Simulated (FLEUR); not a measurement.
## Fe2B: a ladder in all numerical settings together

Wanted: the cheapest choice of all numerical settings together that holds the magnetic results of Fe2B.

Program: FLEUR MaX-R8.1. Level of theory: PBE; all-electron FLAPW, Dirac cores, scalar-relativistic bands. Results are calculated unless marked as measured.

Report form: the programs' logs are mostly left out.

The database entry behind the starting cell differs from later determinations by our own check (0.1 to 0.3 % short, probably kX units), so it need not match the best structure at ambient conditions.

### 1. The starting structure

It takes space group I4/mcm (No. 140, tetragonal). The conventional cell has a = 5.099 Å, b = 5.099 Å, c = 4.240 Å, α = 90.00°, β = 90.00°, γ = 90.00°. Fe has 4 B at 2.18 Å and 3 Fe at 2.41 to 2.43 Å nearest. Nearest to B lie 2 B at 2.12 Å and 8 Fe at 2.18 Å. Farther neighbours are not listed.

Structure file:

```cif
data_structure
_symmetry_space_group_name_H-M 'P 1'
_symmetry_Int_Tables_number 1
_cell_length_a 4.1826
_cell_length_b 4.1826
_cell_length_c 4.1826
_cell_angle_alpha 104.887
_cell_angle_beta 104.887
_cell_angle_gamma 119.090
_cell_volume 55.12
loop_
_atom_site_label
_atom_site_type_symbol
_atom_site_fract_x
_atom_site_fract_y
_atom_site_fract_z
_atom_site_occupancy
Fe1 Fe 0.16700 0.66700 0.83400 1
Fe2 Fe 0.33300 0.16700 0.50000 1
Fe3 Fe 0.83300 0.33300 0.16600 1
Fe4 Fe 0.66700 0.83300 0.50000 1
B5 B 0.75000 0.75000 0.00000 1
B6 B 0.25000 0.25000 0.00000 1
```

### 2. Rung 1 (Kmax 2.6 1/bohr, mesh 4×4×4), start ferro ++++

Kmax, the angular cutoffs and the mesh rise along the ladder, not all at every rung.

inpgen writes inp.xml from crystal.txt; cutoffs, mixing, functional, smearing and local orbitals are then set in the file. The k list default-1 (kpts.xml, not shown) is a Γ-centred 4×4×4 mesh; where the ranks do not divide the number of points, some are split in two of half the weight.

Contents of inp.xml:

```
<?xml version="1.0" encoding="UTF-8" standalone="no"?>
<fleurInput fleurInputVersion="0.39">
   <comment>
      Fe2B
   </comment>
   <calculationSetup>
      <cutoffs Kmax="2.6" Gmax="7.8" GmaxXC="7.8" numbands="0"/>
      <scfLoop itmax="90" minDistance="0.00002" maxIterBroyd="15" imix="Anderson" alpha="0.05" precondParam="0.0" spinf="2.0" sdNocoIR="T"/>
      <coreElectrons ctail="T" frcor="F" kcrel="0" coretail_lmax="0"/>
      <xcFunctional name="pbe" relativisticCorrections="F"/>
      <magnetism jspins="2"/>
      <soc l_soc="F" theta="0.0" phi="0.0" spav="F"/>
      <expertModes spex="0" secvar="F"/>
      <geometryOptimization l_f="F" forcealpha="1.0" forcemix="BFGS" epsdisp="0.00001" epsforce="0.00001"/>
      <ldaU l_linMix="F" mixParam="0.05" spinf="1.0"/>
   </calculationSetup>
   <cell>
      <bzIntegration valenceElectrons="70.0" mode="hist" fermiSmearingEnergy="0.00293995">
         <kPointListSelection listName="default-1"/>
         <xi:include xmlns:xi="http://www.w3.org/2001/XInclude" href="kpts.xml"> </xi:include>
      </bzIntegration>
      <xi:include xmlns:xi="http://www.w3.org/2001/XInclude" href="sym.xml"> </xi:include>
      <bulkLattice scale="1.0">
         <bravaisMatrix>
            <row-1>   -4.8178567546676998     4.8178567546676998     4.0062193841519997</row-1>
            <row-2>    4.8178567546676998    -4.8178567546676998     4.0062193841519997</row-2>
            <row-3>    4.8178567546676998     4.8178567546676998    -4.0062193841519997</row-3>
         </bravaisMatrix>
      </bulkLattice>
   </cell>
   <atomSpecies>
      <species name="Iron (Fe) 2.801" element="Fe" atomicNumber="26">
         <mtSphere radius="2.05" gridPoints="677" logIncrement="0.018"/>
         <atomicCutoffs lmax="6" lnonsphr="4"/>
         <electronConfig flipSpins="F">
            <coreConfig>(1s1/2) (2s1/2) (2p1/2) (2p3/2)</coreConfig>
            <valenceConfig>(3s1/2) (3p1/2) (3p3/2) (4s1/2) (3d3/2) (3d5/2)</valenceConfig>
            <stateOccupation state="(3d3/2)" spinUp="1.4005" spinDown="0.9995"/>
            <stateOccupation state="(3d5/2)" spinUp="3.0" spinDown="0.6"/>
         </electronConfig>
         <energyParameters s="4" p="4" d="3" f="4"/>
         <lo type="SCLO" l="0" n="3" eDeriv="0"/>
         <lo type="SCLO" l="1" n="3" eDeriv="0"/>
      </species>
      <species name="Boron (B)" element="B" atomicNumber="5">
         <mtSphere radius="1.95" gridPoints="645" logIncrement="0.016"/>
         <atomicCutoffs lmax="6" lnonsphr="4"/>
         <electronConfig flipSpins="F">
            <coreConfig>(1s1/2)</coreConfig>
            <valenceConfig>(2s1/2) (2p1/2) (2p3/2)</valenceConfig>
            <stateOccupation state="(2p1/2)" spinUp="0.166667" spinDown="0.166667"/>
            <stateOccupation state="(2p3/2)" spinUp="0.333333" spinDown="0.333333"/>
         </electronConfig>
         <energyParameters s="2" p="2" d="3" f="4"/>
      </species>
   </atomSpecies>
   <atomGroups>
      <atomGroup species="Iron (Fe) 2.801">
         <relPos label="                   1">.1670000000 -.3330000000 -.1660000000</relPos>
         <relPos label="                   2">.3330000000 .1670000000 1.000/2.000</relPos>
         <relPos label="                   3">-.1670000000 .3330000000 .1660000000</relPos>
         <relPos label="                   4">-.3330000000 -.1670000000 1.000/2.000</relPos>
         <force calculate="T" relaxXYZ="TTT"/>
      </atomGroup>
      <atomGroup species="Boron (B)">
         <relPos label="                   5">-1.000/4.000 -1.000/4.000 .0000000000</relPos>
         <relPos label="                   6">1.000/4.000 1.000/4.000 .0000000000</relPos>
         <force calculate="T" relaxXYZ="TTT"/>
      </atomGroup>
   </atomGroups>
   <output dos="F" band="F" slice="F">
      <bandDOS minEnergy="-.5*Htr" maxEnergy="0.5*Htr" sigma="0.015" storeEVData="T"/>
      <plotting iplot="0" polar="F">
         <plot TwoD="T" vec1="  1.0  0.0  0.0" vec2="  0.0  1.0  0.0" vec3="  0.0  0.0  1.0" zero="  0.0  0.0  0.0" file="plot"/>
      </plotting>
      <moessbauerParams electricFieldGradient="F" isomerShift="F" coreHyperfine="F" valenceHyperfine="F"/>
   </output>
</fleurInput>
```

Contents of crystal.txt:

```
Fe2B
&input film=F cartesian=F /
-2.54950000000  2.54950000000  2.12000000000
2.54950000000  -2.54950000000  2.12000000000
2.54950000000  2.54950000000  -2.12000000000
1.8897261246
1.0 1.0 1.0

6
26 0.16700000000  0.66700000000  0.83400000000 : 2.801
26 0.33300000000  0.16700000000  0.50000000000 : 2.801
26 0.83300000000  0.33300000000  0.16600000000 : 2.801
26 0.66700000000  0.83300000000  0.50000000000 : 2.801
5 0.75000000000  0.75000000000  0.00000000000
5 0.25000000000  0.25000000000  0.00000000000

&kpt div1=4 div2=4 div3=4 gamma=T /
```

Run with:

```sh
OMP_NUM_THREADS=1 inpgen -f crystal.txt > inpgen.log  # inp.xml is then edited as shown
OMP_NUM_THREADS=1 mpirun -n 4 fleur_MPI > fleur.log
```

It took 12 s on 4 MPI ranks of Intel Xeon Platinum 8259CL at 2.50GHz (Skylake/Cascade Lake), shared host; peak memory 0.2 GiB; 47 s of CPU time.

Spin moment in the muffin-tin sphere by atom:

```csv
atom,spin moment in the muffin-tin sphere (μB)
Fe1,1.90
Fe2,1.90
Fe3,1.90
Fe4,1.90
B5,-0.07
B6,-0.07
```

Read from the output:

```
free energy                                                       : -139839.4810 eV
program's band gap on this mesh (in a metal only a level spacing) : 0.01538 eV
magnetization                                                     : 8.211 μB
final state                                                       : ferromagnetic, with opposed induced moments
```

After 26 cycles the largest moment stands at 1.90 μB.

### 3. Rung 1 (Kmax 2.6 1/bohr, mesh 4×4×4), start antiferro ++--

The second start gives the energy difference between the two end states, the quantity that is followed up the ladder.

inp.xml, as its differences from that of step 2:

```diff
@@ -44,2 +44,15 @@
       </species>
+      <species name="Iron (Fe) -2.801" element="Fe" atomicNumber="26">
+         <mtSphere radius="2.05" gridPoints="677" logIncrement="0.018"/>
+         <atomicCutoffs lmax="6" lnonsphr="4"/>
+         <electronConfig flipSpins="F">
+            <coreConfig>(1s1/2) (2s1/2) (2p1/2) (2p3/2)</coreConfig>
+            <valenceConfig>(3s1/2) (3p1/2) (3p3/2) (4s1/2) (3d3/2) (3d5/2)</valenceConfig>
+            <stateOccupation state="(3d3/2)" spinUp="0.9995" spinDown="1.4005"/>
+            <stateOccupation state="(3d5/2)" spinUp="0.6" spinDown="3.0"/>
+         </electronConfig>
+         <energyParameters s="4" p="4" d="3" f="4"/>
+         <lo type="SCLO" l="0" n="3" eDeriv="0"/>
+         <lo type="SCLO" l="1" n="3" eDeriv="0"/>
+      </species>
       <species name="Boron (B)" element="B" atomicNumber="5">
@@ -60,2 +73,5 @@
          <relPos label="                   2">.3330000000 .1670000000 1.000/2.000</relPos>
+         <force calculate="T" relaxXYZ="TTT"/>
+      </atomGroup>
+      <atomGroup species="Iron (Fe) -2.801">
          <relPos label="                   3">-.1670000000 .3330000000 .1660000000</relPos>
```

crystal.txt, as its differences from that of step 2:

```diff
@@ -11,4 +11,4 @@
 26 0.33300000000  0.16700000000  0.50000000000 : 2.801
-26 0.83300000000  0.33300000000  0.16600000000 : 2.801
-26 0.66700000000  0.83300000000  0.50000000000 : 2.801
+26 0.83300000000  0.33300000000  0.16600000000 : -2.801
+26 0.66700000000  0.83300000000  0.50000000000 : -2.801
 5 0.75000000000  0.75000000000  0.00000000000
```

Elapsed: 39 s, on 4 MPI ranks; peak memory 0.3 GiB; 2.6 min of CPU time.

Spin moment in the muffin-tin sphere by atom:

```csv
atom,spin moment in the muffin-tin sphere (μB)
Fe1,1.15
Fe2,1.15
Fe3,-1.15
Fe4,-1.15
B5,0.00
B6,0.00
```

This step gave:

- free energy: -139838.3529 eV
- program's band gap on this mesh (in a metal only a level spacing): 8.88e-5 eV
- magnetization: 0 μB
- final state: antiferromagnetic

This start lies +282.0 meV a seeded atom from the first; its largest moment is 1.15 μB.

### 4. Rung 2 (Kmax 3.2 1/bohr, mesh 6×6×6), start ferro ++++

The k list default-1 (kpts.xml, not shown) is a Γ-centred 6×6×6 mesh.

inp.xml, as its differences from that of step 3:

```diff
@@ -6,3 +6,3 @@
    <calculationSetup>
-      <cutoffs Kmax="2.6" Gmax="7.8" GmaxXC="7.8" numbands="0"/>
+      <cutoffs Kmax="3.2" Gmax="9.6" GmaxXC="9.6" numbands="0"/>
       <scfLoop itmax="90" minDistance="0.00002" maxIterBroyd="15" imix="Anderson" alpha="0.05" precondParam="0.0" spinf="2.0" sdNocoIR="T"/>
@@ -33,3 +33,3 @@
          <mtSphere radius="2.05" gridPoints="677" logIncrement="0.018"/>
-         <atomicCutoffs lmax="6" lnonsphr="4"/>
+         <atomicCutoffs lmax="6" lnonsphr="6"/>
          <electronConfig flipSpins="F">
@@ -44,18 +44,5 @@
       </species>
-      <species name="Iron (Fe) -2.801" element="Fe" atomicNumber="26">
-         <mtSphere radius="2.05" gridPoints="677" logIncrement="0.018"/>
-         <atomicCutoffs lmax="6" lnonsphr="4"/>
-         <electronConfig flipSpins="F">
-            <coreConfig>(1s1/2) (2s1/2) (2p1/2) (2p3/2)</coreConfig>
-            <valenceConfig>(3s1/2) (3p1/2) (3p3/2) (4s1/2) (3d3/2) (3d5/2)</valenceConfig>
-            <stateOccupation state="(3d3/2)" spinUp="0.9995" spinDown="1.4005"/>
-            <stateOccupation state="(3d5/2)" spinUp="0.6" spinDown="3.0"/>
-         </electronConfig>
-         <energyParameters s="4" p="4" d="3" f="4"/>
-         <lo type="SCLO" l="0" n="3" eDeriv="0"/>
-         <lo type="SCLO" l="1" n="3" eDeriv="0"/>
-      </species>
       <species name="Boron (B)" element="B" atomicNumber="5">
          <mtSphere radius="1.95" gridPoints="645" logIncrement="0.016"/>
-         <atomicCutoffs lmax="6" lnonsphr="4"/>
+         <atomicCutoffs lmax="6" lnonsphr="6"/>
          <electronConfig flipSpins="F">
@@ -73,5 +60,2 @@
          <relPos label="                   2">.3330000000 .1670000000 1.000/2.000</relPos>
-         <force calculate="T" relaxXYZ="TTT"/>
-      </atomGroup>
-      <atomGroup species="Iron (Fe) -2.801">
          <relPos label="                   3">-.1670000000 .3330000000 .1660000000</relPos>
```

Contents of crystal.txt:

```
Fe2B
&input film=F cartesian=F /
-2.54950000000  2.54950000000  2.12000000000
2.54950000000  -2.54950000000  2.12000000000
2.54950000000  2.54950000000  -2.12000000000
1.8897261246
1.0 1.0 1.0

6
26 0.16700000000  0.66700000000  0.83400000000 : 2.801
26 0.33300000000  0.16700000000  0.50000000000 : 2.801
26 0.83300000000  0.33300000000  0.16600000000 : 2.801
26 0.66700000000  0.83300000000  0.50000000000 : 2.801
5 0.75000000000  0.75000000000  0.00000000000
5 0.25000000000  0.25000000000  0.00000000000

&kpt div1=6 div2=6 div3=6 gamma=T /
```

It took 25 s on 4 MPI ranks; peak memory 0.23 GiB; 99 s of CPU time.

This step gave:

| Quantity | Value |
| --- | --- |
| free energy | -139886.5867 eV |
| program's band gap on this mesh (in a metal only a level spacing) | 0.01349 eV |
| magnetization | 7.170 μB |
| final state | ferromagnetic, with opposed induced moments |
| largest moment | 1.859 μB |

The largest moment moves by -0.04 μB from rung 1, at 2.1 times its CPU time.

### 5. Rung 2 (Kmax 3.2 1/bohr, mesh 6×6×6), start antiferro ++--

inp.xml, as its differences from that of step 4:

```diff
@@ -44,2 +44,15 @@
       </species>
+      <species name="Iron (Fe) -2.801" element="Fe" atomicNumber="26">
+         <mtSphere radius="2.05" gridPoints="677" logIncrement="0.018"/>
+         <atomicCutoffs lmax="6" lnonsphr="6"/>
+         <electronConfig flipSpins="F">
+            <coreConfig>(1s1/2) (2s1/2) (2p1/2) (2p3/2)</coreConfig>
+            <valenceConfig>(3s1/2) (3p1/2) (3p3/2) (4s1/2) (3d3/2) (3d5/2)</valenceConfig>
+            <stateOccupation state="(3d3/2)" spinUp="0.9995" spinDown="1.4005"/>
+            <stateOccupation state="(3d5/2)" spinUp="0.6" spinDown="3.0"/>
+         </electronConfig>
+         <energyParameters s="4" p="4" d="3" f="4"/>
+         <lo type="SCLO" l="0" n="3" eDeriv="0"/>
+         <lo type="SCLO" l="1" n="3" eDeriv="0"/>
+      </species>
       <species name="Boron (B)" element="B" atomicNumber="5">
@@ -60,2 +73,5 @@
          <relPos label="                   2">.3330000000 .1670000000 1.000/2.000</relPos>
+         <force calculate="T" relaxXYZ="TTT"/>
+      </atomGroup>
+      <atomGroup species="Iron (Fe) -2.801">
          <relPos label="                   3">-.1670000000 .3330000000 .1660000000</relPos>
```

crystal.txt, as its differences from that of step 4:

```diff
@@ -11,4 +11,4 @@
 26 0.33300000000  0.16700000000  0.50000000000 : 2.801
-26 0.83300000000  0.33300000000  0.16600000000 : 2.801
-26 0.66700000000  0.83300000000  0.50000000000 : 2.801
+26 0.83300000000  0.33300000000  0.16600000000 : -2.801
+26 0.66700000000  0.83300000000  0.50000000000 : -2.801
 5 0.75000000000  0.75000000000  0.00000000000
```

It took 2.6 min on 4 MPI ranks; peak memory 0.32 GiB.

The run stopped without converging, so none of its numbers is a property of the system.

After 90 cycles the density distance stands at 0.015 me/bohr³, above the threshold of 2e-05.

### 6. Rung 3 (Kmax 4 1/bohr, mesh 8×8×8), start ferro ++++

The k list default-1 (kpts.xml, not shown) is a Γ-centred 8×8×8 mesh.

inp.xml, as its differences from that of step 5:

```diff
@@ -6,3 +6,3 @@
    <calculationSetup>
-      <cutoffs Kmax="3.2" Gmax="9.6" GmaxXC="9.6" numbands="0"/>
+      <cutoffs Kmax="4.0" Gmax="12.0" GmaxXC="12.0" numbands="0"/>
       <scfLoop itmax="90" minDistance="0.00002" maxIterBroyd="15" imix="Anderson" alpha="0.05" precondParam="0.0" spinf="2.0" sdNocoIR="T"/>
@@ -33,3 +33,3 @@
          <mtSphere radius="2.05" gridPoints="677" logIncrement="0.018"/>
-         <atomicCutoffs lmax="6" lnonsphr="6"/>
+         <atomicCutoffs lmax="8" lnonsphr="6"/>
          <electronConfig flipSpins="F">
@@ -44,18 +44,5 @@
       </species>
-      <species name="Iron (Fe) -2.801" element="Fe" atomicNumber="26">
-         <mtSphere radius="2.05" gridPoints="677" logIncrement="0.018"/>
-         <atomicCutoffs lmax="6" lnonsphr="6"/>
-         <electronConfig flipSpins="F">
-            <coreConfig>(1s1/2) (2s1/2) (2p1/2) (2p3/2)</coreConfig>
-            <valenceConfig>(3s1/2) (3p1/2) (3p3/2) (4s1/2) (3d3/2) (3d5/2)</valenceConfig>
-            <stateOccupation state="(3d3/2)" spinUp="0.9995" spinDown="1.4005"/>
-            <stateOccupation state="(3d5/2)" spinUp="0.6" spinDown="3.0"/>
-         </electronConfig>
-         <energyParameters s="4" p="4" d="3" f="4"/>
-         <lo type="SCLO" l="0" n="3" eDeriv="0"/>
-         <lo type="SCLO" l="1" n="3" eDeriv="0"/>
-      </species>
       <species name="Boron (B)" element="B" atomicNumber="5">
          <mtSphere radius="1.95" gridPoints="645" logIncrement="0.016"/>
-         <atomicCutoffs lmax="6" lnonsphr="6"/>
+         <atomicCutoffs lmax="8" lnonsphr="6"/>
          <electronConfig flipSpins="F">
@@ -73,5 +60,2 @@
          <relPos label="                   2">.3330000000 .1670000000 1.000/2.000</relPos>
-         <force calculate="T" relaxXYZ="TTT"/>
-      </atomGroup>
-      <atomGroup species="Iron (Fe) -2.801">
          <relPos label="                   3">-.1670000000 .3330000000 .1660000000</relPos>
```

Contents of crystal.txt:

```
Fe2B
&input film=F cartesian=F /
-2.54950000000  2.54950000000  2.12000000000
2.54950000000  -2.54950000000  2.12000000000
2.54950000000  2.54950000000  -2.12000000000
1.8897261246
1.0 1.0 1.0

6
26 0.16700000000  0.66700000000  0.83400000000 : 2.801
26 0.33300000000  0.16700000000  0.50000000000 : 2.801
26 0.83300000000  0.33300000000  0.16600000000 : 2.801
26 0.66700000000  0.83300000000  0.50000000000 : 2.801
5 0.75000000000  0.75000000000  0.00000000000
5 0.25000000000  0.25000000000  0.00000000000

&kpt div1=8 div2=8 div3=8 gamma=T /
```

Elapsed: 83 s, on 4 MPI ranks; peak memory 0.29 GiB; 5.5 min of CPU time.

Numbers from this step:

```
free energy                                                       : -139893.0978 eV
program's band gap on this mesh (in a metal only a level spacing) : 0.004925 eV
magnetization                                                     : 7.507 μB
final state                                                       : ferromagnetic, with opposed induced moments
largest moment                                                    : 1.971 μB
```

The largest moment moves by +0.11 μB from rung 2, at 3.4 times its CPU time.

### 7. Rung 3 (Kmax 4 1/bohr, mesh 8×8×8), start antiferro ++--

inp.xml, as its differences from that of step 6:

```diff
@@ -44,2 +44,15 @@
       </species>
+      <species name="Iron (Fe) -2.801" element="Fe" atomicNumber="26">
+         <mtSphere radius="2.05" gridPoints="677" logIncrement="0.018"/>
+         <atomicCutoffs lmax="8" lnonsphr="6"/>
+         <electronConfig flipSpins="F">
+            <coreConfig>(1s1/2) (2s1/2) (2p1/2) (2p3/2)</coreConfig>
+            <valenceConfig>(3s1/2) (3p1/2) (3p3/2) (4s1/2) (3d3/2) (3d5/2)</valenceConfig>
+            <stateOccupation state="(3d3/2)" spinUp="0.9995" spinDown="1.4005"/>
+            <stateOccupation state="(3d5/2)" spinUp="0.6" spinDown="3.0"/>
+         </electronConfig>
+         <energyParameters s="4" p="4" d="3" f="4"/>
+         <lo type="SCLO" l="0" n="3" eDeriv="0"/>
+         <lo type="SCLO" l="1" n="3" eDeriv="0"/>
+      </species>
       <species name="Boron (B)" element="B" atomicNumber="5">
@@ -60,2 +73,5 @@
          <relPos label="                   2">.3330000000 .1670000000 1.000/2.000</relPos>
+         <force calculate="T" relaxXYZ="TTT"/>
+      </atomGroup>
+      <atomGroup species="Iron (Fe) -2.801">
          <relPos label="                   3">-.1670000000 .3330000000 .1660000000</relPos>
```

crystal.txt, as its differences from that of step 6:

```diff
@@ -11,4 +11,4 @@
 26 0.33300000000  0.16700000000  0.50000000000 : 2.801
-26 0.83300000000  0.33300000000  0.16600000000 : 2.801
-26 0.66700000000  0.83300000000  0.50000000000 : 2.801
+26 0.83300000000  0.33300000000  0.16600000000 : -2.801
+26 0.66700000000  0.83300000000  0.50000000000 : -2.801
 5 0.75000000000  0.75000000000  0.00000000000
```

Run time: 8.1 min. Hardware: 4 MPI ranks; peak memory 0.45 GiB.

This step gave:

| Item | Value |
| --- | --- |
| free energy | -139892.2769 eV |
| program's band gap on this mesh (in a metal only a level spacing) | 3.36e-7 eV |
| magnetization | 0 μB |
| final state | antiferromagnetic |
| largest moment | 1.040 μB |

This start lies +205.2 meV a seeded atom from the first, a change of -76.8 meV since rung 1; its largest moment is 1.04 μB.

(Continued in part 2 of 2.)

[Logs and program files are shortened in this print: banners, set-up blocks, solver, clock and traceback lines can be left out without a mark of their own.]

[Logs are printed without paths, hosts, clocks, repeated set-up lines and the standing remarks that a program may print on its own settings, such as how far it seeks lower states.]

[Hosts, paths, dates, database ids (printed as entryN), source tags and the programs' standing remarks are cut or masked in the printed files.]

[Where a cell is said to come from a database of computed structures, the database is the Materials Project.]
